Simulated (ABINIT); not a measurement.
# Li3OBr (Pm-3m): a self-consistent loop beyond G0W0, cycle by cycle, part 3 of 3

How far does self-consistency move the gap of Li3OBr (Pm-3m)?

ABINIT 10.8.3; LDA and many-body steps on it, plane waves. Known limits of the many-body steps: not at the basis limit; no spin-orbit coupling; coarse k mesh.

So far. Step 10 (evGW, cycle 1): Against G0W0 in ABINIT (2×2×2 mesh, 51 bands, screening to 106.1 eV, Godby-Needs plasmon pole), the gap moves by +0.779 eV. Step 13 (evGW, cycle 2): Against the cycle before, the gap moves by +0.082 eV.

## (15) Screening, 2×2×2 mesh, 51 bands, screening to 106.1 eV

This step: RPA screening on LDA from quasiparticle energies, plane waves, norm-conserving pseudopotentials.

Input file run.abi:

```
acell 3*1.0 Angstrom
rprim 
  3.948643000000 0.000000000000 0.000000000000
  0.000000000000 3.948643000000 0.000000000000
  0.000000000000 0.000000000000 3.948643000000
ntypat 3
znucl 3 35 8
natom 5
typat 1 1 1 2 3
xred 
  0.500000000000 0.000000000000 0.000000000000
  0.000000000000 0.000000000000 0.500000000000
  0.000000000000 0.500000000000 0.000000000000
  0.500000000000 0.500000000000 0.500000000000
  0.000000000000 0.000000000000 0.000000000000
pp_dirpath "pseudos"
pseudos "Li.upf, Br.upf, O.upf"
ecut 36
ngkpt 2 2 2
nshiftk 1
shiftk 0 0 0
kptopt 1
chksymbreak 0
istwfk *1
occopt 1
irdwfk 1
optdriver 3
nband 51
ecuteps 3.9
inclvkb 2
awtr 1
symchi 1
irdqps 1
gwcalctyp 10
nqptdm 3
qptdm 
  0.5000000000 0.0000000000 0.0000000000
  0.5000000000 0.5000000000 0.0000000000
  0.5000000000 0.5000000000 0.5000000000
indata_prefix "in"
outdata_prefix "out"
tmpdata_prefix "tmp"
```

Input file mrgscr.stdin:

```
2
merged
q0_SCR
out_SCR
1
```

Command:

```console
> OMP_NUM_THREADS=1 mpirun -n 4 abinit run.abi > log; mrgscr < mrgscr.stdin
```

Numbers of over 12 decimals in the logs are rounded to 6 here.

The program printed:

```text
.Version 10.8.3 of ABINIT. v10.8.2 released Aug 2026.

 Symmetries : space group Pm -3 m (#221); Bravais cP (primitive cubic)
[... echo of the input left out ...]
== DATASET  1 ==================================================================
-   mpi_nproc: 4, omp_nthreads: 1 (-1 if OMP is not activated)

--- !DatasetInfo
iteration_state: {dtset: 1, }
dimensions: {natom: 5, nkpt: 4, mband: 51, nsppol: 1, nspinor: 1, nspden: 1, mpw: 4337, }
cutoff_energies: {ecut:  36.0, pawecutdg:  -1.0, }
[...]
q-point number  1        q = ( 0.500000, 0.000000, 0.000000) [r.l.u.]
--------------------------------------------------------------------------------
[... chi0 elements left out ...]
  Average fulfillment of the sum rule on Im[epsilon] for q-point    2 :     66.71  [%]

--------------------------------------------------------------------------------
  q-point number  2        q = ( 0.500000, 0.500000, 0.000000) [r.l.u.]
--------------------------------------------------------------------------------
[... chi0 elements left out ...]
  Average fulfillment of the sum rule on Im[epsilon] for q-point    3 :     61.82  [%]

 [... 1 further q-points ...]
```

Wall time 2.8 s (4 MPI ranks of Arm Neoverse V2, shared host); peak memory 0.12 GiB.

This step gave:

| Item | Value |
| --- | --- |
| plasma frequency | 22.20 eV |
| plane waves in the screening matrix | 171 |

This screening reads the quasiparticle levels of the cycle before.

## (16) evGW, cycle 3

This step: evGW on LDA, plane waves, norm-conserving pseudopotentials.

run.abi: that of step 15 with these lines changed.

```diff
@@ -26,12 +26,10 @@
 irdwfk 1
-optdriver 3
+optdriver 4
 nband 51
-ecuteps 3.9
-inclvkb 2
-awtr 1
-symchi 1
-irdqps 1
 gwcalctyp 10
-nqptdm 3
-qptdm 
+ecutsigx 36
+symsigma 1
+nkptgw 4
+kptgw 
+  0.0000000000 0.0000000000 0.0000000000
   0.5000000000 0.0000000000 0.0000000000
@@ -39,2 +37,11 @@
   0.5000000000 0.5000000000 0.5000000000
+bdgw 
+  6 20
+  6 20
+  6 20
+  6 20
+ecuteps 3.9
+irdscr 1
+ppmodel 1
+irdqps 1
 indata_prefix "in"
```

Command:

```console
> OMP_NUM_THREADS=1 mpirun -n 4 abinit run.abi > log
```

The program printed:

```text
.Version 10.8.3 of ABINIT. v10.8.2 released Aug 2026.

 Symmetries : space group Pm -3 m (#221); Bravais cP (primitive cubic)
[... echo of the input left out ...]
== DATASET  1 ==================================================================
-   mpi_nproc: 4, omp_nthreads: 1 (-1 if OMP is not activated)

--- !DatasetInfo
iteration_state: {dtset: 1, }
dimensions: {natom: 5, nkpt: 4, mband: 51, nsppol: 1, nspinor: 1, nspden: 1, mpw: 4337, }
cutoff_energies: {ecut:  36.0, pawecutdg:  -1.0, }
[...]
.  kptgw no:  2; Maximum DeltaE = (   0.006   0.000) for band index:  4
.  kptgw no:  3; Maximum DeltaE = (   0.004  -0.000) for band index: 14
.  kptgw no:  4; Maximum DeltaE = (   0.004  -0.000) for band index: 14

== END DATASET(S) ==============================================================
================================================================================

 -outvars: echo values of variables after computation  --------
           etotal      0.0000000000E+00
            nband          51
             nkpt           4
          spgroup         221
 [... the other variables as echoed above ...]

 Calculation completed.
```

It took 9.8 s on 4 MPI ranks; peak memory 0.89 GiB.

Numbers from this step:

| Quantity | Value |
| --- | --- |
| quasiparticle gap on the mesh | 6.848 eV |
| gap of the density functional on the mesh | 4.253 eV |
| k of the valence top | 0.5, 0.5, 0 |
| k of the conduction bottom | 0.5, 0.5, 0 |
| least direct quasiparticle gap on the computed points | 6.848 eV |

Against the cycle before, the gap moves by +0.011 eV.

## (17) Screening, 2×2×2 mesh, 51 bands, screening to 106.1 eV

This step: RPA screening on LDA, plane waves, norm-conserving pseudopotentials.

run.abi: that of step 16 with these lines changed.

```diff
@@ -26,22 +26,13 @@
 irdwfk 1
-optdriver 4
+optdriver 3
 nband 51
+ecuteps 3.9
+inclvkb 2
+awtr 1
+symchi 1
 gwcalctyp 10
-ecutsigx 36
-symsigma 1
-nkptgw 4
-kptgw 
-  0.0000000000 0.0000000000 0.0000000000
-  0.5000000000 0.0000000000 0.0000000000
-  0.5000000000 0.5000000000 0.0000000000
-  0.5000000000 0.5000000000 0.5000000000
-bdgw 
-  6 20
-  6 20
-  6 20
-  6 20
-ecuteps 3.9
-irdscr 1
-ppmodel 1
-irdqps 1
+mbpt_sciss 2.761 eV
+nqptdm 1
+qptdm 
+  0 0 0
 indata_prefix "in"
```

The program printed:

```text
.Version 10.8.3 of ABINIT. v10.8.2 released Aug 2026.

 Symmetries : space group Pm -3 m (#221); Bravais cP (primitive cubic)
[... echo of the input left out ...]
== DATASET  1 ==================================================================
-   mpi_nproc: 4, omp_nthreads: 1 (-1 if OMP is not activated)

--- !DatasetInfo
iteration_state: {dtset: 1, }
dimensions: {natom: 5, nkpt: 4, mband: 51, nsppol: 1, nspinor: 1, nspden: 1, mpw: 4337, }
cutoff_energies: {ecut:  36.0, pawecutdg:  -1.0, }
[...]
[... chi0 elements left out ...]
 For q-point:  0.000010 0.000020 0.000030
  dielectric constant =   3.5468
  dielectric constant without local fields =   3.9037

  Average fulfillment of the sum rule on Im[epsilon] for q-point    1 :     54.77  [%]
[... wings left out ...]
== END DATASET(S) ==============================================================
================================================================================

 -outvars: echo values of variables after computation  --------
           etotal      0.0000000000E+00
            nband          51
             nkpt           4
          spgroup         221
 [... the other variables as echoed above ...]

 Calculation completed.
```

Run time: 3.4 s. Hardware: 4 MPI ranks; peak memory 0.53 GiB.

Numbers from this step:

```
ε∞ with local fields, on this mesh, along the program's q direction : 3.547
the same without local fields                                       : 3.904
plasma frequency                                                    : 22.20 eV
plane waves in the screening matrix                                 : 171
```

This screening uses the functional's bands under a rigid shift, the mean opening of the cycle before.

## (18) Screening, 2×2×2 mesh, 51 bands, screening to 106.1 eV

This step: RPA screening on LDA from quasiparticle energies, plane waves, norm-conserving pseudopotentials.

run.abi: that of step 17 with these lines changed.

```diff
@@ -32,7 +32,9 @@
 symchi 1
+irdqps 1
 gwcalctyp 10
-mbpt_sciss 2.761 eV
-nqptdm 1
+nqptdm 3
 qptdm 
-  0 0 0
+  0.5000000000 0.0000000000 0.0000000000
+  0.5000000000 0.5000000000 0.0000000000
+  0.5000000000 0.5000000000 0.5000000000
 indata_prefix "in"
```

mrgscr.stdin is that of step 15.

Command:

```console
> OMP_NUM_THREADS=1 mpirun -n 4 abinit run.abi > log; mrgscr < mrgscr.stdin
```

The program printed:

```text
.Version 10.8.3 of ABINIT. v10.8.2 released Aug 2026.

 Symmetries : space group Pm -3 m (#221); Bravais cP (primitive cubic)
[... echo of the input left out ...]
== DATASET  1 ==================================================================
-   mpi_nproc: 4, omp_nthreads: 1 (-1 if OMP is not activated)

--- !DatasetInfo
iteration_state: {dtset: 1, }
dimensions: {natom: 5, nkpt: 4, mband: 51, nsppol: 1, nspinor: 1, nspden: 1, mpw: 4337, }
cutoff_energies: {ecut:  36.0, pawecutdg:  -1.0, }
[...]
q-point number  1        q = ( 0.500000, 0.000000, 0.000000) [r.l.u.]
--------------------------------------------------------------------------------
[... chi0 elements left out ...]
  Average fulfillment of the sum rule on Im[epsilon] for q-point    2 :     66.73  [%]

--------------------------------------------------------------------------------
  q-point number  2        q = ( 0.500000, 0.500000, 0.000000) [r.l.u.]
--------------------------------------------------------------------------------
[... chi0 elements left out ...]
  Average fulfillment of the sum rule on Im[epsilon] for q-point    3 :     61.84  [%]

 [... 1 further q-points ...]
```

Wall time 2.8 s (4 MPI ranks); peak memory 0.11 GiB.

This step gave:

* plasma frequency: 22.20 eV
* plane waves in the screening matrix: 171

This screening reads the quasiparticle levels of the cycle before.

## (19) evGW, cycle 4

This step: evGW on LDA, plane waves, norm-conserving pseudopotentials.

run.abi: that of step 18 with these lines changed.

```diff
@@ -26,12 +26,10 @@
 irdwfk 1
-optdriver 3
+optdriver 4
 nband 51
-ecuteps 3.9
-inclvkb 2
-awtr 1
-symchi 1
-irdqps 1
 gwcalctyp 10
-nqptdm 3
-qptdm 
+ecutsigx 36
+symsigma 1
+nkptgw 4
+kptgw 
+  0.0000000000 0.0000000000 0.0000000000
   0.5000000000 0.0000000000 0.0000000000
@@ -39,2 +37,11 @@
   0.5000000000 0.5000000000 0.5000000000
+bdgw 
+  6 20
+  6 20
+  6 20
+  6 20
+ecuteps 3.9
+irdscr 1
+ppmodel 1
+irdqps 1
 indata_prefix "in"
```

Command:

```console
> OMP_NUM_THREADS=1 mpirun -n 4 abinit run.abi > log
```

The program printed:

```text
.Version 10.8.3 of ABINIT. v10.8.2 released Aug 2026.

 Symmetries : space group Pm -3 m (#221); Bravais cP (primitive cubic)
[... echo of the input left out ...]
== DATASET  1 ==================================================================
-   mpi_nproc: 4, omp_nthreads: 1 (-1 if OMP is not activated)

--- !DatasetInfo
iteration_state: {dtset: 1, }
dimensions: {natom: 5, nkpt: 4, mband: 51, nsppol: 1, nspinor: 1, nspden: 1, mpw: 4337, }
cutoff_energies: {ecut:  36.0, pawecutdg:  -1.0, }
[...]
.  kptgw no:  2; Maximum DeltaE = (   0.001   0.000) for band index: 15
.  kptgw no:  3; Maximum DeltaE = (   0.001  -0.000) for band index: 15
.  kptgw no:  4; Maximum DeltaE = (   0.001  -0.000) for band index: 14

== END DATASET(S) ==============================================================
================================================================================

 -outvars: echo values of variables after computation  --------
           etotal      0.0000000000E+00
            nband          51
             nkpt           4
          spgroup         221
 [... the other variables as echoed above ...]

 Calculation completed.
```

Elapsed: 9.5 s, on 4 MPI ranks; peak memory 0.96 GiB; 37 s of CPU time.

Numbers from this step:

- quasiparticle gap on the mesh: 6.85 eV
- gap of the density functional on the mesh: 4.253 eV
- k of the valence top: 0.5, 0.5, 0
- k of the conduction bottom: 0.5, 0.5, 0
- least direct quasiparticle gap on the computed points: 6.85 eV

Against the cycle before, the gap moves by +0.002 eV.

## (20) The runs together

Times are wall times on 4 MPI ranks of Arm Neoverse V2, shared host, good to a factor of about two. A run's time includes the screening step that it read.

```csv
run,mesh,bands,screening cutoff (eV),DFT gap (eV),gap on the mesh (eV),direct (eV),ε∞ used,time
G0W0,2×2×2,51,106.1,4.253,5.976,5.976,4.48,7.2 s
"evGW0, cycle 1",2×2×2,51,106.1,4.253,6.350,6.350,4.48,14 s
"evGW0, cycle 2",2×2×2,51,106.1,4.253,6.263,6.263,4.48,13 s
"evGW0, cycle 3",2×2×2,51,106.1,4.253,6.264,6.264,4.48,13 s
"evGW, cycle 1",2×2×2,51,106.1,4.253,6.755,6.755,3.70,16 s
"evGW, cycle 2",2×2×2,51,106.1,4.253,6.837,6.837,3.57,16 s
"evGW, cycle 3",2×2×2,51,106.1,4.253,6.848,6.848,3.55,16 s
"evGW, cycle 4",2×2×2,51,106.1,4.253,6.850,6.850,3.55,16 s
```

## (21) Summary of results

```
G0W0           : 5.976 eV
evGW0, cycle 1 : 6.350 eV
evGW0, cycle 2 : 6.263 eV
evGW0, cycle 3 : 6.264 eV
evGW, cycle 1  : 6.755 eV
evGW, cycle 2  : 6.837 eV
evGW, cycle 3  : 6.848 eV
evGW, cycle 4  : 6.850 eV
known limits   : not at the basis limit; no spin-orbit coupling; coarse k mesh
```

**Reading.** Only the bands that the input lists are updated; the others, empty or deep, keep the functional's energies or take a rigid shift. The evGW loop starts from the last levels of evGW0, so its cycles and time come on top of those. evGW0 ends at 6.26 eV, +0.29 eV from G0W0, after 3 cycles that took 29 s beside the first screening; the last moved the gap by 0.001 eV. evGW ends at 6.85 eV, +0.87 eV from G0W0, after 4 cycles that took 63 s beside the first screening; the last moved the gap by 0.002 eV. The first cycle of evGW0 takes the full correction, without the factor Z, so it overshoots the one-shot value. Bands and cutoff are finite, so the gap is not at the basis limit. The miss can reach some tenths of an eV and take either sign; the mesh is an error of its own. The 2×2×2 mesh is coarse for this cell, which bears on the long-range parts of exchange and screening. In the updated screening the q = 0 part is built from Kohn-Sham bands under a rigid shift, the other q from the quasiparticle levels. The many-body steps are scalar-relativistic: spin-orbit coupling is not in them.

[Paths, hosts, dates, memory and timing lines, banners, echoed tables and standing remarks are left out of the program output.]

[Logs are printed without paths, hosts, clocks, repeated set-up lines and the standing remarks that a program may print on its own settings, such as how far it seeks lower states.]

[Runs of the session that timed out or met a known fault of the program may be left out.]

[Hosts, paths, dates, database ids (printed as entryN), source tags and the programs' standing remarks are cut or masked in the printed files.]

[G0W0 gaps are taken among the corrected bands and points alone; a level outside them can change the order at an edge.]

[Where the unnamed code stands beside ABINIT at settings called matched, ABINIT's density can come from a denser mesh and the files from another edition; pairs whose starting gaps differed by over 0.03 eV were left out, so agreement reads better than it is.]
